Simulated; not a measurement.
# SnTe (puckered monolayer (GeS type)): spin-orbit coupling beyond the local functionals

Wanted: gaps of SnTe (puckered monolayer (GeS type)) with and without spin-orbit coupling, with cost.

Calculated with the unnamed code; density functionals with and without spin-orbit coupling, plane waves, PAW.

**The experiments to reproduce.**

- Gap 1.67 eV: quasiparticle gap from dI/dV band edges; scanning tunneling spectroscopy; 1.8 K; monolayer (MBE-grown SnTe perimeter of SnTe/PbTe lateral heterostructure) on graphene on 6H-SiC(0001) (“Vortex‐Oriented Ferroelectric Domains in SnTe/PbTe Monolayer Lateral Heterostructures”, 2021, pmc:11469125).

## Step 1: Set-up

The cell holds 4 atoms: 2 Sn and 2 Te. Cell: a = 4.560 Å, b = 4.560 Å, c = 29.417 Å, α = 90.0°, β = 90.0°, γ = 90.0°. Vacuum lies along c.

The structure was relaxed with PBE. The runs that relaxed it are not among those shown. Spin-orbit coupling is left out unless a step names it. The default PAW set here is soft_2. Its files were made with PBE. The Coulomb interaction is cut off across the vacuum.

## Step 2: HSE06, 4×4×1 mesh

This step: DFT, HSE06, plane waves, PAW.

File input.yaml:

```yaml
crystal:
  lattice:
    - [4.5598147535, 0.0, 0.0]
    - [0.0, 4.5599599449, 0.0]
    - [0.0, 0.0, 29.4168237988]
  atoms:
    - { symbol: Sn, position: [0.0552566641, 0.0, 0.3682817467] }
    - { symbol: Te, position: [0.5447433359, 0.5, 0.3766520058] }
    - { symbol: Sn, position: [0.5552566641, 0.5, 0.2776071545] }
    - { symbol: Te, position: [0.0447433359, 0.0, 0.2692368954] }
  periodic: [true, true, false]
kpoints:
  mp_grid: { grid: [4, 4, 1] }
  band_path:
    path:
      - [0.0, 0.0, 0.0]
      - [0.5, 0.0, 0.0]
      - [0.5, 0.5, 0.0]
      - [0.0, 0.5, 0.0]
      - [0.4, 0.0, 0.0]
    npoints: 1
hamiltonian:
  xc: hse06
scf:
  occupations: { method: fixed }
  n_extra_bands: 5
output:
  eigenvalues: true
```

Started as:

```console
$ dft run input.yaml --threads 3 --pin off --max-ram 92160MiB --backend cuda --events-out ev --progress --plain --runs-dir out --devices 1 --max-vram 13GiB  # rebuilt from the run's record
```

Numbers of over 12 decimals in the logs are rounded to 6 here.

What it wrote:

```text
scf.n_extra_bands = 5 over 30 filled bands (N_el = 60.0): the run solves 35 bands
GPUs: using 1 of 1 available (devices: 1).
Engine: dft, x86_64-unknown-linux-gnu
Pseudopotentials: kind: paw
Pseudopotential: Sn, paw, valence charge 14, recommended cutoff 420 eV (normal), Sn.paw
Pseudopotential: Te, paw, valence charge 16, recommended cutoff 420 eV (normal), Te.paw
Functional definition: HSE06
  parameter a = 0.25
  parameter omega = 0.11/bohr
  exchange = pbe_x - a*pbe_x_sr(omega) + a*exact_x_sr(omega)
  correlation = pbe_c
davidson cushion auto → on  (no smearing: the cushion is to keep the highest requested band from converging to the state above it; pin scf.eigensolver.cushion to override)
device memory: the entry about to start is reckoned to put 4.4 GiB on a device that reports 56.1 GiB free (of which the cap on the GPU budget leaves the run 13.0 GiB)
GPU FFT provider: cuFFT
GPU libraries: cuBLAS 13.8.2, cuFFT 12.4.0, cuSOLVER 12.3.4
Crystal: 4 atoms, lattice volume = 611.651 Å³
Basis set: ecut = 420 eV, 11947 PW (Γ)
Bands: 35, of which v1, the nominal top of the filled ones, is band 30 counted from 1 (29 counted from 0)
Symmetry: 4 space group operations
Space group: Pmn21 (ITA 31), of the structure as read, at distance tolerance 8.5e-5 Å
k-points: 9 of 16 (time reversal used)
Non-local potential: Sn, projectors of the file, l = 0: 2, l = 1: 2, l = 2: 2, l = 3: 2
Non-local potential: Te, projectors of the file, l = 0: 2, l = 1: 2, l = 2: 2, l = 3: 2
PAW form: soft (Blöchl's): semilocal exchange-correlation on the pseudo side does not see the compensation charge
PAW frozen core: Sn, regenerated for the run's functional, and the local potential with it (the file was generated under x = pbe(κ = 0.804, μ = 0.219515), c = pbe(β = 0.066725))
PAW frozen core: Te, regenerated for the run's functional, and the local potential with it (the file was generated under x = pbe(κ = 0.804, μ = 0.219515), c = pbe(β = 0.066725))
PAW one-centre angular grid: Sn, 590 points (default); XC on 64 Gauss nodes
PAW one-centre angular grid: Te, 590 points (default); XC on 64 Gauss nodes
Initial density: superposition of atomic densities (neutral atoms: chi_scale 0, normalization atom), corrected by the library's trained network
Initial wavefunctions: pseudopotential atomic-orbital guess
GPU buffer pool allocated for 204800 grid points (all kernels)
GPU transforms: local potential and band sums: pruned to the plane-wave sphere, on 32×32×200
Functional: x = pbe(κ = 0.804, μ = 0.219515), c = pbe(β = 0.066725), warm-up for x = pbe(κ = 0.804, μ = 0.219515) + 0.25 (exact − pbe) at short range (hse, ω = 0.207870 Å⁻¹), c = pbe(β = 0.066725); HSE06 as pw.x's `hse` composes it (authors' and Libxc's form: `xc: wpbeh`)
[...]
Frozen-core exchange: fock
SCF iter   1: F=—  HF=-26026.239629 eV  |F-HF|=—  |Δ(HF+E_count)|=         —  Δρ=1.47e-5  dr2=2.02e-6  ethr=1.65e-6  ⟨swp⟩=3.4  Hψ=709  notcnv=0
preconditioner: auto → none  [insulator: Δε(μ)=1.809 eV  Ē_g=8.302 eV  n_scr=60 (ndim 8)  ℏωp=6.7 eV  f_vac=0.750]
SCF iter   2: F=—  HF=-26026.239634 eV  |F-HF|=—  |Δ(HF+E_count)|=   5.35e-6  Δρ=9.71e-6  dr2=7.29e-7  ethr=2.99e-9  ⟨swp⟩=6.1  Hψ=1256  notcnv=0  defer=1
iter 3 solved again at ethr=9.89e-11 eV; its pass at ethr=1.04e-9 eV (dr2=5.93e-8 eV) is discarded
SCF iter   3: F=—  HF=-26026.239634 eV  |F-HF|=—  |Δ(HF+E_count)|=   1.85e-7  Δρ=3.75e-6  dr2=1.05e-7  ethr=9.89e-11  ⟨swp⟩=4.0  Hψ=1546  notcnv=0
SCF iter   4: F=-26026.239634 eV  HF=-26026.239634 eV  |F-HF|=1.16e-9  |Δ(HF+E_count)|=   4.39e-9  Δρ=8.90e-7  dr2=4.81e-8  ethr=9.82e-11  ⟨swp⟩=4.0  Hψ=900  notcnv=0
SCF 3 converged in 4 iterations: F = -26026.239634 eV  dr2 = 4.81e-8
hybrid outer 2: dexx = +1.627e-6 eV, tail = 1.39e-7 eV, Δε = 3.68e-3 eV (about 2.10e-4 eV left of the loop's levels)
device memory: the entry about to start is reckoned to put 1.6 GiB on a device that reports 63.4 GiB free (of which the cap on the GPU budget leaves the run 13.0 GiB)
NSCF: frozen V_eff on 5 k-points
hybrid SCF converged: 2 outer / 11 inner (+4 warm-up), last move |dexx| = 1.63e-6 eV, tail = 1.39e-7 eV
Stability not checked: this state was not tested for a lower state beside it, because the functional holds exact exchange (a hybrid, or Hartree-Fock), whose exchange loop this test does not read (fock_operator; see scf.lower_state_search)
Free energy (F): -26026.239634 eV
Frozen-core exchange: fock
Harris-Foulkes:  -26026.239634 eV  (|F-HF|=1.16e-9)
Internal energy: -26026.239634 eV  (E = F + TS)
E sigma→0 (E₀):  -26026.239634 eV
Fermi energy:    -4.771598 eV
--- Per-component energies (eV) ---
  E_band       = -1629.579553
  E_kinetic    = 727.579774
  E_local      = -91733.291618  (includes V_loc(G=0)·N_el)
  E_nonlocal   = -690.977736
  E_hartree    = 46024.984906
  E_xc         = -801.267065
  E_vxc        = -320.554110  (∫ρ·V_xc dr)
  E_exx        = -162.315626  (= α·E_x^exact, valence–valence)
  E_paw        = -17659.654212  (= ΣΔE_a)
  E_vpaw       = -1337.668086  (= ΣTr[D̂ρ^β])
  E_aug_tail   = -0.000390  (compensation charges beyond the density's cutoff)
  E_ewald      = 38268.546005
  E_core_change = 0.156327  (= ΣΔE_core)
  E_smearing   = -0.000000  (= −TS)
  E_closure    = -0.000000  (closes the sum)
  Σ components = -26026.239634   (vs F -26026.239634, Δ=0.00e0)
--- Band table (eV; the first three rows and the last of 9) ---
  k-point 0: bands = [... 26 lower, -7.7534, -6.4999, -6.4907, -5.6205, -2.5435, -1.0722, -0.4298, -0.1607, ... 1 higher]
  k-point 1: bands = [... 26 lower, -6.9151, -6.1113, -5.7842, -5.1477, -2.6019, -2.1142, -2.0465, -1.0453, ... 1 higher]
  k-point 2: bands = [... 26 lower, -6.0855, -6.0855, -4.7722, -4.7722, -2.9625, -2.9625, -2.9173, -2.9173, ... 1 higher]
  k-point 8: bands = [... 26 lower, -8.1717, -8.1717, -6.5801, -6.5801, -1.0809, -1.0809, -0.4870, -0.4870, ... 1 higher]
  the weakly bound empty levels are not read free of the cell's end (exact_exchange)
```

It took 28 s on 1 × NVIDIA H100 80GB HBM3 (shared by 6 runs) with 3 threads of AMD EPYC 7R13 (Zen 3), shared host; peak memory 2 GiB; 36 s of CPU time.

This step gave:

```
gap                     : 1.028 eV
valence top at          : k = (0.400, 0.000, 0.000)
conduction bottom at    : k = (0.400, 0.000, 0.000)
least direct gap        : 1.028 eV
exact-exchange fraction : 0.25
```

The gap is direct, at (0.400, 0.000, 0.000).

## Step 3: HSE06+SOC, 4×4×1 mesh

The many-body steps leave out spin-orbit coupling, so its effect is taken from a two-component run, with twice the bands.

This step: DFT, HSE06 with spin-orbit coupling, plane waves, PAW.

input.yaml, as its differences from that of step 2:

```diff
@@ -24,4 +24,7 @@
 scf:
-  occupations: { method: fixed }
-  n_extra_bands: 5
+  occupations: { method: fermi_dirac, width: 0.02 }
+  n_extra_bands: 10
+magnetization:
+  noncollinear: true
+  spin_orbit: true
 output:
```

What it wrote:

```text
[...]
GPUs: using 1 of 1 available (devices: 1).
[...]
non-collinear run that drives no moment, with spin-orbit: no starting moment large enough to seed its density (crystal.atoms[].spin), no starting occupations that ask for one, no magnetisation constraint and no magnetic field, so the semilocal B_xc is pinned to zero
[...]
GPU FFT provider: cuFFT
GPU libraries: cuBLAS 13.8.2, cuFFT 12.4.0, cuSOLVER 12.3.4
Crystal: 4 atoms, lattice volume = 611.651 Å³
Basis set: ecut = 420 eV, 11947 PW (Γ)
Bands: 70, of which v1, the nominal top of the filled ones, is band 60 counted from 1 (59 counted from 0)
Symmetry: 4 space group operations + 4 with time reversal
[...]
k-points: 9 of 16 (time reversal used)
Projection manifold: j_resolved (fully-relativistic pseudo-atomic orbitals)
[...]
GPU buffer pool allocated for 204800 grid points (all kernels)
[...]
SCF iter   6: F=-26018.965893 eV  HF=-26018.965891 eV  |F-HF|=2.75e-6  |Δ(HF+E_count)|=   2.15e-5  Δρ=5.93e-5  dr2=1.23e-5  dr2_m=0.00e0 (ungated)  ethr=5.92e-7  |M|=0.00e0 ∫|m|=0.00e0 μB  |m|>n=0.0e0 m-floor=0.0e0 τ_xc=0.0e0  ⟨swp⟩=3.8  Hψ=1305  notcnv=0  defer=2
SCF 1 stopped early in 6 iterations: F = -26018.965893 eV  dr2 = 1.23e-5
[...]
GPU FFT provider: cuFFT
GPU libraries: cuBLAS 13.8.2, cuFFT 12.4.0, cuSOLVER 12.3.4
Projection manifold: j_resolved (fully-relativistic pseudo-atomic orbitals)
[...]
GPU buffer pool allocated for 204800 grid points (all kernels)
[...]
Frozen-core exchange: fock
SCF iter   1: F=—  HF=-26017.977093 eV  |F-HF|=—  |Δ(HF+E_count)|=         —  Δρ=2.01e-3  dr2=2.82e-2  dr2_m=0.00e0 (ungated)  ethr=2.05e-7  |M|=0.00e0 ∫|m|=0.00e0 μB  |m|>n=0.0e0 m-floor=0.0e0 τ_xc=0.0e0  β_m=0.30  ⟨swp⟩=14.1  Hψ=3768  notcnv=2
[...]
SCF iter   6: F=-26017.979295 eV  HF=-26017.979296 eV  |F-HF|=1.25e-6  |Δ(HF+E_count)|=   3.79e-6  Δρ=1.46e-5  dr2=7.14e-6  dr2_m=0.00e0 (ungated)  ethr=2.74e-8  |M|=0.00e0 ∫|m|=0.00e0 μB  |m|>n=0.0e0 m-floor=0.0e0 τ_xc=0.0e0  ⟨swp⟩=3.6  Hψ=1549  notcnv=0
SCF 2 stopped early in 6 iterations: F = -26017.979295 eV  dr2 = 7.14e-6
hybrid outer 1: dexx = +1.268e-2 eV, tail = 2.04e-4 eV
GPU FFT provider: cuFFT
GPU libraries: cuBLAS 13.8.2, cuFFT 12.4.0, cuSOLVER 12.3.4
Projection manifold: j_resolved (fully-relativistic pseudo-atomic orbitals)
GPU buffer pool allocated for 204800 grid points (all kernels)
[...]
Frozen-core exchange: fock
SCF iter   1: F=—  HF=-26017.978827 eV  |F-HF|=—  |Δ(HF+E_count)|=         —  Δρ=1.63e-5  dr2=1.97e-6  dr2_m=0.00e0 (ungated)  ethr=1.70e-6  |M|=0.00e0 ∫|m|=0.00e0 μB  |m|>n=0.0e0 m-floor=0.0e0 τ_xc=0.0e0  β_m=0.30  ⟨swp⟩=5.0  Hψ=1389  notcnv=0
[...]
SCF iter   4: F=-26017.978833 eV  HF=-26017.978833 eV  |F-HF|=2.34e-8  |Δ(HF+E_count)|=   3.63e-8  Δρ=2.08e-6  dr2=8.95e-8  dr2_m=0.00e0 (ungated)  ethr=4.55e-10  |M|=0.00e0 ∫|m|=0.00e0 μB  |m|>n=0.0e0 m-floor=0.0e0 τ_xc=0.0e0  ⟨swp⟩=4.9  Hψ=1515  notcnv=0
SCF 3 converged in 4 iterations: F = -26017.978833 eV  dr2 = 8.95e-8
[...]
NSCF: frozen V_eff on 5 k-points
[...]
Magnetization: |M| = 0.0000 μB,  M = (+0.0000, +0.0000, +0.0000) μB
Absolute magnetization: 0.0000 μB (∫|m|)
  site 0: m = (+0.0000, +0.0000, +0.0000) μB, |m| = 0.0000 μB  (R = 1.20 Å)
  site 1: m = (+0.0000, +0.0000, +0.0000) μB, |m| = 0.0000 μB  (R = 1.20 Å)
  site 2: m = (+0.0000, +0.0000, +0.0000) μB, |m| = 0.0000 μB  (R = 1.20 Å)
  site 3: m = (+0.0000, +0.0000, +0.0000) μB, |m| = 0.0000 μB  (R = 1.20 Å)
Free energy (F): -26017.978833 eV
Frozen-core exchange: fock
[...]
Internal energy: -26017.978833 eV  (E = F + TS)
E sigma→0 (E₀):  -26017.978833 eV
Fermi energy:    -3.929763 eV
[...]
--- Band table (eV; the first three rows and the last of 9) ---
  k-point 0: bands = [... 56 lower, -6.2144, -6.2144, -5.5068, -5.5068, -2.5661, -2.5661, -1.0634, -1.0634, ... 6 higher]
  k-point 1: bands = [... 56 lower, -5.6584, -5.6527, -5.0594, -5.0308, -2.7223, -2.7205, -2.1880, -2.1708, ... 6 higher]
  k-point 2: bands = [... 56 lower, -4.7681, -4.7681, -4.7210, -4.7210, -3.1354, -3.1354, -3.0949, -3.0949, ... 6 higher]
  k-point 8: bands = [... 56 lower, -6.5705, -6.5705, -6.5426, -6.5426, -1.1223, -1.1223, -1.1068, -1.1068, ... 6 higher]
  the weakly bound empty levels are not read free of the cell's end (exact_exchange)
```

Elapsed: 2 min, on 1 × NVIDIA H100 80GB HBM3 (shared by 6 runs) with 3 threads; peak memory 3 GiB; 2.8 min of CPU time.

Numbers from this step:

- gap: 0.8821 eV
- valence top at: k = (0.400, 0.000, 0.000)
- conduction bottom at: k = (0.400, 0.000, 0.000)
- least direct gap: 0.8821 eV
- exact-exchange fraction: 0.25

The gap stands −0.15 eV against HSE06.

## Step 4: Together

Times are wall times on 1 × NVIDIA H100 80GB HBM3 (shared by 6 runs) with 3 threads of AMD EPYC 7R13 (Zen 3), shared host, good to a factor of about two.

| level | gap (eV) | with coupling (eV) | change (eV) | time | with coupling |
| --- | --- | --- | --- | --- | --- |
| HSE06 | 1.03 | 0.88 | −0.15 | 28 s | 2 min |

## Step 5: What came out

| Quantity | Value |
| --- | --- |
| HSE06 | 1.03 eV |
| HSE06+SOC | 0.88 eV |

**Reading.** Spin-orbit coupling changes the gap by −0.15 eV and the least direct gap by −0.15 eV. Against experiment, by HSE06+SOC: the gap of 0.88 eV lies −0.79 eV from the measured 1.67 eV (electronic, 1.8 K, on graphene on 6H-SiC(0001), 2021). The computed sheet is free-standing; a substrate or cover screens it further and lowers both gap and binding, while the exciton line moves little. The lattice is static and excitons are left out.

[Paths, hosts, dates, memory and timing lines, banners, echoed tables and standing remarks are left out of the program output.]

[Logs are printed without paths, hosts, clocks, repeated set-up lines and the standing remarks that a program may print on its own settings, such as how far it seeks lower states.]

[Runs of the session that timed out or met a known fault of the program may be left out.]

[Cells called generated may have been cut or substituted from an entry of the Crystallography Open Database or the Materials Project.]

[Hosts, paths, dates, database ids (printed as entryN), source tags and the programs' standing remarks are cut or masked in the printed files.]
